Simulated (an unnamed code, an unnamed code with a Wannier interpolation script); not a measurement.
**In2O3 (R-3c): quasiparticle bands by Wannier interpolation**

Aim: the G0W0 bands of In2O3 (R-3c) along the symmetry lines, with the gap off the mesh.

Program: the unnamed code. Level of theory: LDA, Wannier functions and G0W0, plane waves, PAW. Results are calculated unless marked as measured.

**Experimental background.**

- Gap 3.08 eV: optical gap from linear extrapolation of the absorption edge; UV-visible absorption, Tauc-type extrapolation; powder (hydrothermally grown microspheres, annealed at 400 C) (“Fabrication and performance enhancement of an In2O3/BiVO4 heterojunction for N-butanol gas sensing applications”, 2024, pmc:11650617).

### 1. Set-up

Symmetry: R-3c, No. 167, trigonal system. The conventional cell has a = 5.487 Å, b = 5.487 Å, c = 14.510 Å, α = 90.00°, β = 90.00°, γ = 120.00°. In has 6 O at 2.12 to 2.26 Å nearest. Nearest to O lie 4 In at 2.12 to 2.26 Å. Farther neighbours and most contacts between anions are not listed.

The cell and positions come from the Crystallography Open Database and are kept as given unless a step says otherwise. This is not the form that In2O3 usually takes at ambient conditions. The default PAW set here is soft_2. Its files were made with PBE.

### 2. LDA bands

The cheap functional maps the bands first; the places of the edges decide which points the dearer methods must see.

This step: DFT, LDA, plane waves, PAW.

Contents of input.yaml:

```yaml
crystal:
  lattice:
    - [2.7435, 1.5839604635, 4.8366666667]
    - [-2.7435, 1.5839604635, 4.8366666667]
    - [0.0, -3.167920927, 4.8366666667]
  atoms:
    - { symbol: In, position: [0.35731, 0.35731, 0.35731] }
    - { symbol: In, position: [0.14269, 0.14269, 0.14269] }
    - { symbol: In, position: [0.64269, 0.64269, 0.64269] }
    - { symbol: In, position: [0.85731, 0.85731, 0.85731] }
    - { symbol: O, position: [0.548, 0.952, 0.25] }
    - { symbol: O, position: [0.25, 0.548, 0.952] }
    - { symbol: O, position: [0.952, 0.25, 0.548] }
    - { symbol: O, position: [0.452, 0.048, 0.75] }
    - { symbol: O, position: [0.75, 0.452, 0.048] }
    - { symbol: O, position: [0.048, 0.75, 0.452] }
kpoints:
  mp_grid: { grid: [4, 4, 4] }
  band_path:
    path:
      - [[0.0, 0.0, 0.0], [0.5, 0.5, 0.5], [0.76183349, 0.23816651, 0.5]]
      - [[0.5, -0.23816651, 0.23816651], [0.5, 0.0, 0.0], [0.0, 0.0, 0.0], [0.36908326, -0.36908326, 0.0]]
      - [[0.63091674, 0.0, 0.36908326], [0.5, 0.0, 0.5], [0.0, 0.0, 0.0]]
    npoints: 10
hamiltonian:
  xc: lda
scf:
  occupations: { method: fermi_dirac, width: 0.02 }
  n_extra_bands: 67
output:
  eigenvalues: true
  fatbands: true
  write_density: true
  write_potential: true
  elf: true
  volumetric_format: npy
```

Launch:

```console
$ dft run input.yaml --threads 3 --pin off --max-ram 92160MiB --backend cuda --events-out ev --progress --plain --runs-dir out --devices 1 --max-vram 13GiB
```

Numbers of over 12 decimals in the logs are rounded to 6 here.

The log of the run:

```text
scf.n_extra_bands = 67 over 44 filled bands (N_el = 88.0): the run solves 111 bands
GPUs: using 1 of 1 available (devices: 1).
Engine: dft, x86_64-unknown-linux-gnu
Pseudopotentials: kind: paw
Pseudopotential: In, paw, valence charge 13, recommended cutoff 420 eV (normal), In.paw
Pseudopotential: O, paw, valence charge 6, recommended cutoff 420 eV (normal), O.paw
Functional definition: SPW92
  exchange = slater_x
  correlation = pw_c
device memory: the entry about to start is reckoned to put 5.7 GiB on a device that reports 50.2 GiB free (of which the cap on the GPU budget leaves the run 13.0 GiB)
GPU FFT provider: cuFFT
GPU libraries: cuBLAS 13.8.2, cuFFT 12.4.0, cuSOLVER 12.3.4
Crystal: 10 atoms, lattice volume = 126.109 Å³
Basis set: ecut = 420 eV, 2453 PW (Γ)
Bands: 111, of which v1, the nominal top of the filled ones, is band 44 counted from 1 (43 counted from 0)
Symmetry: 12 space group operations
Space group: R-3c (ITA 167), of the structure as read, at distance tolerance 5.0e-5 Å
k-points: 13 of 64
Non-local potential: In, projectors of the file, l = 0: 2, l = 1: 2, l = 2: 2, l = 3: 2
Non-local potential: O, projectors of the file, l = 0: 2, l = 1: 2, l = 2: 1
PAW form: soft (Blöchl's): semilocal exchange-correlation on the pseudo side does not see the compensation charge
PAW frozen core: In, regenerated for the run's functional, and the local potential with it (the file was generated under x = pbe(κ = 0.804, μ = 0.219515), c = pbe(β = 0.066725))
PAW frozen core: O, regenerated for the run's functional, and the local potential with it (the file was generated under x = pbe(κ = 0.804, μ = 0.219515), c = pbe(β = 0.066725))
PAW one-centre angular grid: In, 590 points (default); XC on 64 Gauss nodes
PAW one-centre angular grid: O, 110 points (default); XC on 64 Gauss nodes
Initial density: superposition of atomic densities (neutral atoms: chi_scale 0, normalization atom), corrected by the library's trained network
Initial wavefunctions: pseudopotential atomic-orbital guess
GPU buffer pool allocated for 64000 grid points (all kernels)
GPU transforms: local potential and band sums: pruned to the plane-wave sphere, on 40×40×40
Functional: x = slater, c = lda
SCF iter   1: F=—  HF=-25161.458579 eV  |F-HF|=—  |Δ(HF+E_count)|=         —  Δρ=1.99e-2  dr2=4.22e-1  ethr=1.77e-3  ⟨swp⟩=6.0  Hψ=7035  notcnv=0  defer=447
preconditioner: auto → Resta (q_TF=auto, 2.569 Å⁻¹)  ε∞=2.1  [insulator: Δε(μ)=0.996 eV  Ē_g=29.573 eV  σ=0.020 eV  W_gap=1.00  n_scr=32 (ndim 8)  ℏωp=31.0 eV  f_vac=0.019  D(μ)=0.00/eV (n_scr^D=0)  ε∞_Penn≈2.1]
SCF iter   2: F=—  HF=-25161.345996 eV  |F-HF|=—  |Δ(HF+E_count)|=   1.13e-1  Δρ=6.85e-3  dr2=2.81e-2  ethr=4.80e-4  ⟨swp⟩=2.5  Hψ=2044  notcnv=0  defer=798
SCF iter   3: F=—  HF=-25161.337044 eV  |F-HF|=—  |Δ(HF+E_count)|=   8.95e-3  Δρ=2.03e-3  dr2=3.24e-3  ethr=3.19e-5  ⟨swp⟩=2.5  Hψ=1249  notcnv=0  defer=799
SCF iter   4: F=—  HF=-25161.336030 eV  |F-HF|=—  |Δ(HF+E_count)|=   1.01e-3  Δρ=6.18e-4  dr2=2.68e-4  ethr=3.68e-6  ⟨swp⟩=2.0  Hψ=1101  notcnv=0  defer=799
SCF iter   5: F=—  HF=-25161.335700 eV  |F-HF|=—  |Δ(HF+E_count)|=   3.30e-4  Δρ=5.30e-5  dr2=2.65e-6  ethr=3.05e-7  ⟨swp⟩=2.0  Hψ=1136  notcnv=0  defer=799
SCF iter   6: F=—  HF=-25161.335771 eV  |F-HF|=—  |Δ(HF+E_count)|=   7.05e-5  Δρ=6.87e-6  dr2=5.74e-8  ethr=1.14e-10  ⟨swp⟩=10.1  Hψ=9563  notcnv=0
SCF iter   7: F=-25161.335771 eV  HF=-25161.335771 eV  |F-HF|=9.97e-10  |Δ(HF+E_count)|=  6.55e-11  Δρ=1.44e-6  dr2=2.31e-9  ethr=6.52e-11  ⟨swp⟩=1.0  Hψ=2570  notcnv=0
SCF 1 converged in 7 iterations: F = -25161.335771 eV  dr2 = 2.31e-9
[...]
device memory: the entry about to start is reckoned to put 4.3 GiB on a device that reports 56.3 GiB free (of which the cap on the GPU budget leaves the run 13.0 GiB)
NSCF: frozen V_eff on 73 k-points
SCF converged after 7 iterations
Free energy (F): -25161.335771 eV
Harris-Foulkes:  -25161.335771 eV  (|F-HF|=9.97e-10)
Internal energy: -25161.335771 eV  (E = F + TS)
E sigma→0 (E₀):  -25161.335771 eV
Fermi energy:    9.198636 eV
--- Per-component energies (eV) ---
  E_band       = 10.471664
  E_kinetic    = 2029.148504
  E_local      = -5865.989458  (includes V_loc(G=0)·N_el)
  E_nonlocal   = 1796.949747
  E_hartree    = 2238.407683
  E_xc         = -1282.292032
  E_vxc        = -956.594462  (∫ρ·V_xc dr)
  E_paw        = -16968.185313  (= ΣΔE_a)
  E_vpaw       = -1469.873810  (= ΣTr[D̂ρ^β])
  E_aug_tail   = 0.014791  (compensation charges beyond the density's cutoff)
  E_ewald      = -7111.109369
  E_core_change = 1.719675  (= ΣΔE_core)
  E_smearing   = -0.000000  (= −TS)
  E_closure    = 0.000000  (closes the sum)
  Σ components = -25161.335771   (vs F -25161.335771, Δ=0.00e0)
--- Band table (eV; the first three rows and the last of 13) ---
  k-point 0: bands = [... 40 lower, 8.3119, 8.3119, 8.5433, 8.5433, 9.7670, 13.9976, 14.6637, 15.7477, ... 63 higher]
  k-point 1: bands = [... 40 lower, 8.1760, 8.1848, 8.4155, 8.5830, 11.3606, 14.4073, 14.5204, 15.1500, ... 63 higher]
  k-point 2: bands = [... 40 lower, 7.8119, 7.8119, 8.5250, 8.5250, 13.4488, 13.4488, 14.3145, 14.3145, ... 63 higher]
  k-point 12: bands = [... 40 lower, 8.3946, 8.3946, 8.3946, 8.3946, 12.8991, 12.8991, 15.5984, 15.5984, ... 63 higher]
```

It took 14 s on 1 × NVIDIA H100 80GB HBM3 (shared by 6 runs) with 3 threads of AMD EPYC 7R13 (Zen 3), shared host; peak memory 1 GiB.

This step gave:

- filled bands: 44
- gap: 1.175 eV
- valence top at: k = (0.300, 0.000, 0.000)
- conduction bottom at: Γ
- least direct gap: 1.224 eV

The gap is indirect, with the least direct gap 0.05 eV higher.

The electronic bands at the labelled points (eV, zero at the top of the highest nominally filled band):

| point | band 41 | band 42 | band 43 | band 44 | band 45 | band 46 | band 47 | band 48 |
| --- | --- | --- | --- | --- | --- | --- | --- | --- |
| Γ | -0.28 | -0.28 | -0.05 | -0.05 | 1.18 | 5.41 | 6.07 | 7.16 |
| halfway | -0.24 | -0.24 | -0.08 | -0.08 | 2.57 | 5.26 | 6.30 | 7.23 |
| T | -0.20 | -0.20 | -0.20 | -0.20 | 4.31 | 4.31 | 7.01 | 7.01 |
| halfway | -0.56 | -0.56 | -0.22 | -0.22 | 4.83 | 4.83 | 6.65 | 6.65 |
| H2 | -0.35 | -0.35 | -0.16 | -0.16 | 5.46 | 5.46 | 5.78 | 5.78 |
| jump to H0 | -0.35 | -0.35 | -0.16 | -0.16 | 5.46 | 5.46 | 5.78 | 5.78 |
| halfway | -0.38 | -0.38 | -0.11 | -0.11 | 5.00 | 5.00 | 5.78 | 5.78 |
| L | -0.78 | -0.78 | -0.07 | -0.07 | 4.86 | 4.86 | 5.72 | 5.72 |
| halfway | -0.42 | -0.41 | -0.18 | -0.01 | 2.77 | 5.82 | 5.93 | 6.56 |
| Γ | -0.28 | -0.28 | -0.05 | -0.05 | 1.18 | 5.41 | 6.07 | 7.16 |
| halfway | -0.50 | -0.15 | -0.14 | 0.00 | 3.22 | 5.63 | 6.01 | 6.42 |
| S0 | -0.46 | -0.27 | -0.22 | -0.07 | 5.17 | 5.40 | 5.62 | 6.07 |
| jump to S2 | -0.46 | -0.27 | -0.22 | -0.07 | 5.17 | 5.40 | 5.62 | 6.07 |
| halfway | -0.54 | -0.31 | -0.14 | -0.05 | 5.11 | 5.39 | 6.17 | 6.24 |
| F | -0.56 | -0.35 | -0.09 | -0.04 | 5.08 | 5.39 | 6.33 | 6.42 |
| halfway | -0.46 | -0.31 | -0.26 | -0.07 | 3.08 | 5.89 | 5.95 | 6.77 |
| Γ | -0.28 | -0.28 | -0.05 | -0.05 | 1.18 | 5.41 | 6.07 | 7.16 |

ELF in the ac plane of the conventional cell at fractional y = 0.333, with atoms of In and O within 0.2 Å of it. It is the smooth field of the valence electrons, not physical close to the nuclei.

Ten even steps from '_' (0.01) to '@' (0.79), each cell a mean:
```
%%##==..____..::..______::--**
##@@@@==______..::::..::::##@@
%%@@##--________........--%%@@
**==::......____________..--++
__..::++####**--..____________
__..**@@%%%%@@**::::::....____
__..**@@@@@@%%--::....::::..__
..__::==**++--::..____..::....
##++::________..::::..::--**%%
%%@@++..________......::##@@##
@@%%==..________......::**@@%%
++--............::....::::==**
____--**%%##==::..____..::..__
__::##@@%%%%@@==::::..::::..__
__..++@@@@@@@@**........______
......--++++==::____________..
##**--..________________::++##
##@@%%--________..::::..--%%@@
%%@@%%--______..::......::**@@
**++--........::..____..::::==
____..--**%%##==::::..::..____
____--%%@@##%%@@==......______
____::##@@%%@@%%--........____
......::==**++::::....::::....
```
Columns run along a (5.5 Å), rows up along c (14.5 Å), edges of the conventional cell, whose origin can differ from the input's. Atoms in or near the plane, at fractional coordinates: In at (0.67, 0.69), In at (0.67, 0.48), In at (0.67, 0.98), In at (0.67, 0.19), O at (0.96, 0.58), O at (0.00, 0.25), O at (0.04, 0.92), O at (0.37, 0.08), O at (0.33, 0.42), O at (0.30, 0.75).

Electrostatic potential energy in the ac plane of the conventional cell at fractional y = 0.333, with atoms of In and O within 0.2 Å of it. With pseudopotentials it is smooth inside the atoms' cores, unlike the true potential.

Values in eV, 24 rows by 15 columns, each cell a mean:
```
  6  10  14  14  14  13  10  -2 -25 -32 -32 -30 -12   6   9
-29 -20   7  14  14  14  12   6  -9 -21 -23 -15   1   3 -21
-23 -12   8  13  13  14  14  13  10   8   7   9  12   9 -12
 12  12  11  12  13  14  14  14  14  14  14  14  14  14  14
 13  12  12  11   7   8  13  14  14  13  13  13  14  14  14
 14  14  12  -9 -29 -27  -6  11   7   2   0   5  10  13  14
 14  14  13  -1 -20 -20  -2   3 -16 -27 -29 -22  -5   9  13
 14  14  14  14  13  12  10  -2 -24 -32 -32 -30 -12   7  12
  8  13  13  13  13  13  12   7  -5 -16 -19 -11   3   8   5
-26   0  13  13  13  14  14  13  11   9   8  10   7 -18 -30
-17   4  13  13  13  14  14  12   9   5   4   7   8 -11 -24
 13  13  13  13  14  13  12   5 -12 -24 -26 -19  -1   9  11
 14  14  14  13   8   7   9  -2 -25 -32 -32 -30 -13   7  12
 14  14  13  -8 -28 -27  -7   5  -9 -21 -23 -15   0  10  13
 14  13  12  -2 -21 -19   0  12  11   8   7   9  12  13  14
 13  12  12  12  11  13  14  14  14  14  13  14  14  15  14
  6   9  11  12  13  14  14  14  14  13  13  13  14  14  11
-30 -21   6  13  14  14  13  11   7   2   0   5  10   5 -21
-23 -12  10  14  14  13  11   3 -16 -27 -29 -22  -4   4 -14
 12  13  14  14  14  13  10  -2 -24 -32 -32 -30 -12   7  12
 14  13  13  13  10   6   6   7  -5 -16 -19 -11   3  11  13
 14  13  13  10 -18 -30 -27  -2  10   9   8  10  12  14  14
 14  13  13  11  -9 -23 -19   2   8   5   4   7  11  13  14
 14  13  13  13  13  11  10   5 -12 -24 -26 -19  -2   9  13
```
Columns run along a (5.5 Å; values clipped at the 3rd and 97th percentile), rows up along c (14.5 Å), edges of the conventional cell, whose origin can differ from the input's. Atoms in or near the plane, at fractional coordinates: In at (0.67, 0.69), In at (0.67, 0.48), In at (0.67, 0.98), In at (0.67, 0.19), O at (0.96, 0.58), O at (0.00, 0.25), O at (0.04, 0.92), O at (0.37, 0.08), O at (0.33, 0.42), O at (0.30, 0.75).

(Part 1 of 3 ends here.)

[Paths, hosts, dates, memory and timing lines, banners, echoed tables and standing remarks are left out of the program output.]

[Logs are printed without paths, hosts, clocks, repeated set-up lines and the standing remarks that a program may print on its own settings, such as how far it seeks lower states.]

[Runs of the session that timed out or met a known fault of the program may be left out.]

[Hosts, paths, dates, database ids (printed as entryN), source tags and the programs' standing remarks are cut or masked in the printed files.]
